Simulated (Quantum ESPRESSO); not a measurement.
# RbCl (Fm-3m): the LO frequency by hand

How high does the longitudinal optical mode of RbCl (Fm-3m) lie, given the transverse one, the Born charge and ε∞?

Main program and level: Quantum ESPRESSO 7.5; DFT LDA, scalar-relativistic, plane waves, PseudoDojo norm-conserving pseudopotentials.

The database entry behind the starting cell differs from later determinations by our own check (about 0.5 % short), so it need not match the best structure at ambient conditions.

**1. Set-up**

The structure is cubic, space group Fm-3m (No. 225). Conventional cell: a = 6.378 Å, b = 6.378 Å, c = 6.378 Å, α = 90.00°, β = 90.00°, γ = 90.00°. Nearest to Rb lie 6 Cl at 3.19 Å. Cl has 6 Rb at 3.19 Å nearest. Farther neighbours and most contacts between anions are not listed.

This is the cell after its relaxation at this level of theory, not the database cell from which that began.

**2. What the response run gave**

A linear-response run on the relaxed cell, with the response to an electric field; only its zone-centre results are used. Cutoff 56 Ry, k mesh 6×6×6.

The program printed:

```text
[banners, grids, parts of the stress and lines that vanish by symmetry left out]
Program PHONON v.7.5
     Reading xml data from directory:

[...]
Exchange-correlation= PW
                           (   1   4   0   0   0   0   0)
[...]
kinetic-energy cut-off    =      56.0000  Ry
     charge density cut-off    =     224.0000  Ry
     convergence threshold     =      1.0E-18
[...]
Exchange-correlation= PW
                           (   1   4   0   0   0   0   0)
[...]
q = (   0.0000000   0.0000000   0.0000000 )
     49 Sym.Ops. (with q -> -q+G )
     G cutoff =  412.0832  (  24933 G-vectors)     FFT grid: ( 45, 45, 45)
     number of k points=    16
[...]
Mode symmetry, O_h (m-3m)  point group:
[...]
Dielectric constant
[...]
End of electric fields calculation
          Dielectric constant in cartesian axis
          (       2.521145122       0.000000000       0.000000000 )
          (      -0.000000000       2.521145122      -0.000000000 )
          (       0.000000000      -0.000000000       2.521145122 )
          Effective charges (d Force / dE) in cartesian axis without acoustic sum rule applied (asr)
           atom    1  Rb    Mean Z*:        1.15819
      Ex  (        1.15819       -0.00000       -0.00000 )
      Ey  (       -0.00000        1.15819       -0.00000 )
      Ez  (       -0.00000       -0.00000        1.15819 )
           atom    2  Cl    Mean Z*:       -1.15874
      Ex  (       -1.15874        0.00000       -0.00000 )
      Ey  (        0.00000       -1.15874        0.00000 )
      Ez  (        0.00000        0.00000       -1.15874 )
          Effective charges Sum: Mean:       -0.00054
[...]
Effective charges (d Force / dE) in cartesian axis with asr applied:
           atom    1  Rb    Mean Z*:        1.15846
[...]
atom    2  Cl    Mean Z*:       -1.15846
[...]
Representation #   1 modes #   1   2   3
[...]
End of self-consistent calculation
     Convergence has been achieved
     Representation #   2 modes #   4   5   6
[...]
End of self-consistent calculation
     Convergence has been achieved
[...]
Dielectric constant in cartesian axis
          (       2.521145122       0.000000000       0.000000000 )
          (      -0.000000000       2.521145122      -0.000000000 )
          (       0.000000000      -0.000000000       2.521145122 )
          Effective charges (d Force / dE) in cartesian axis without acoustic sum rule applied (asr)
           atom    1  Rb    Mean Z*:        1.15819
      Ex  (        1.15819       -0.00000       -0.00000 )
      Ey  (       -0.00000        1.15819       -0.00000 )
      Ez  (       -0.00000       -0.00000        1.15819 )
           atom    2  Cl    Mean Z*:       -1.15874
      Ex  (       -1.15874        0.00000       -0.00000 )
      Ey  (        0.00000       -1.15874        0.00000 )
      Ez  (        0.00000        0.00000       -1.15874 )
          Effective charges Sum: Mean:       -0.00054
[...]
Effective charges (d Force / dE) in cartesian axis with asr applied:
           atom    1  Rb    Mean Z*:        1.15846
[...]
atom    2  Cl    Mean Z*:       -1.15846
[...]
q = (    0.000000000   0.000000000   0.000000000 )
[...]
freq (    1) =      -0.014357 [THz] =      -0.478912 [cm-1]
     freq (    2) =      -0.014357 [THz] =      -0.478912 [cm-1]
     freq (    3) =      -0.014357 [THz] =      -0.478912 [cm-1]
     freq (    4) =       3.955051 [THz] =     131.926295 [cm-1]
     freq (    5) =       3.955051 [THz] =     131.926295 [cm-1]
     freq (    6) =       3.955051 [THz] =     131.926295 [cm-1]
[...]
Mode symmetry, O_h (m-3m)  point group:
     freq (   1-   3) =         -0.5  [cm-1]   --> T_1u G_15  G_4- I
     freq (   4-   6) =        131.9  [cm-1]   --> T_1u G_15  G_4- I

   JOB DONE.
```

```csv
quantity,value
cell volume Ω (Å³),64.853
mass of Rb (u),85.468
mass of Cl (u),35.450
"Born charge of Rb, raw (e)",1.158
"Born charge of Cl, raw (e)",-1.159
ε∞,2.521
ω(TO) after the sum rule (cm⁻¹),131.9
```

**3. The calculation**

The charges must sum to zero over the cell; taking off their mean, 0.000 e, leaves Z* = 1.158 e on Rb. In the polar mode Rb moves against Cl, so the reduced mass is μ = 85.47 × 35.45 / 120.92 = 25.057 u.

A longitudinal wave builds up a field that adds to the restoring force: ω(LO)² = ω(TO)² + 4π Z*² / (μ Ω ε∞), in Hartree atomic units. With μ = 45676 electron masses and Ω = 437.65 bohr³ the second term is 3.3462e-07 Ha², or 16118 cm⁻² (1 Ha = 219474.6 cm⁻¹).

So ω(LO) = √(17406 + 16118) = 183.1 cm⁻¹, and by the Lyddane-Sachs-Teller relation ε₀ = ε∞ (ω(LO)/ω(TO))² = 4.86.

**4. Check against the program**

The analysis program adds the same non-analytic term to the full matrix, here for q along (1 0 0).

The program printed:

```text
[banner, memory and clock lines left out]
Program DYNMAT v.7.5

     Reading Dynamical Matrix from file g.dyn
     ...Force constants read
     ...epsilon and Z* read

     Polarizability (A^3 units)
     multiply by 0.663549 for Clausius-Mossotti correction
         7.850443   -0.000000    0.000000
         0.000000    7.850443   -0.000000
         0.000000   -0.000000    7.850443

     IR activities are in (D/A)^2/amu units

# mode   [cm-1]    [THz]      IR
    1     -0.00   -0.0000    0.0000
    2     -0.00   -0.0000    0.0000
    3     -0.00   -0.0000    0.0000
    4    131.93    3.9551    1.2357
    5    131.93    3.9551    1.2357
    6    183.09    5.4890    1.2357
```

ε₀ comes from the program's run without a direction of q.

```csv
quantity,by hand,program
ω(LO) (cm⁻¹),183.1,183.1
ε₀,4.86,4.86
```

**5. What came out**

| Quantity | Value |
| --- | --- |
| TO mode | 131.9 cm⁻¹ |
| LO mode | 183.1 cm⁻¹ |
| static dielectric constant | 4.856 |

**Reading.** The LO mode of RbCl (Fm-3m) lies at 183 cm⁻¹, 51 cm⁻¹ above the TO mode; the formula meets the program within 0.1 cm⁻¹, as it must for a cubic crystal with one polar mode. ω(LO)² − ω(TO)² goes with Z*²/ε∞: an error of 5 % in ε∞ would move the LO mode by 2.1 cm⁻¹, and semilocal functionals tend to overestimate ε∞. These are harmonic values at zero temperature, at the volume of this functional, for the structure held cubic; stability elsewhere in the zone is no part of this calculation.

Wall times in the study that this comes from, which may hold more runs than are used here (LDA, RbCl, 2 atoms, k-mesh 6×6×6, cutoff 56 Ry), on shared hosts:

| program | run | hardware | runs | wall time |
| --- | --- | --- | --- | --- |
| Quantum ESPRESSO's pw.x | SCF | 4 MPI ranks of Intel Xeon at 2.50GHz (Skylake/Cascade Lake) | 1 | 29 s |
| Quantum ESPRESSO's ph.x | phonons by linear response | 4 MPI ranks of Intel Xeon at 2.50GHz (Skylake/Cascade Lake) | 1 | 3.9 min |
| Quantum ESPRESSO's dynmat.x | zone-centre modes, IR and Raman | 1 thread of Intel Xeon at 2.50GHz (Skylake/Cascade Lake) | 2 | 0.8 to 0.84 s each |

Each time is that of one step. Some steps read the files of earlier runs, which need not all be listed here.

[Host names and launcher messages were left out of these logs when they were recorded.]

[Logs are printed without paths, hosts, clocks, repeated set-up lines and the standing remarks that a program may print on its own settings, such as how far it seeks lower states.]

[Hosts, paths, dates, database ids (printed as entryN), source tags and the programs' standing remarks are cut or masked in the printed files.]
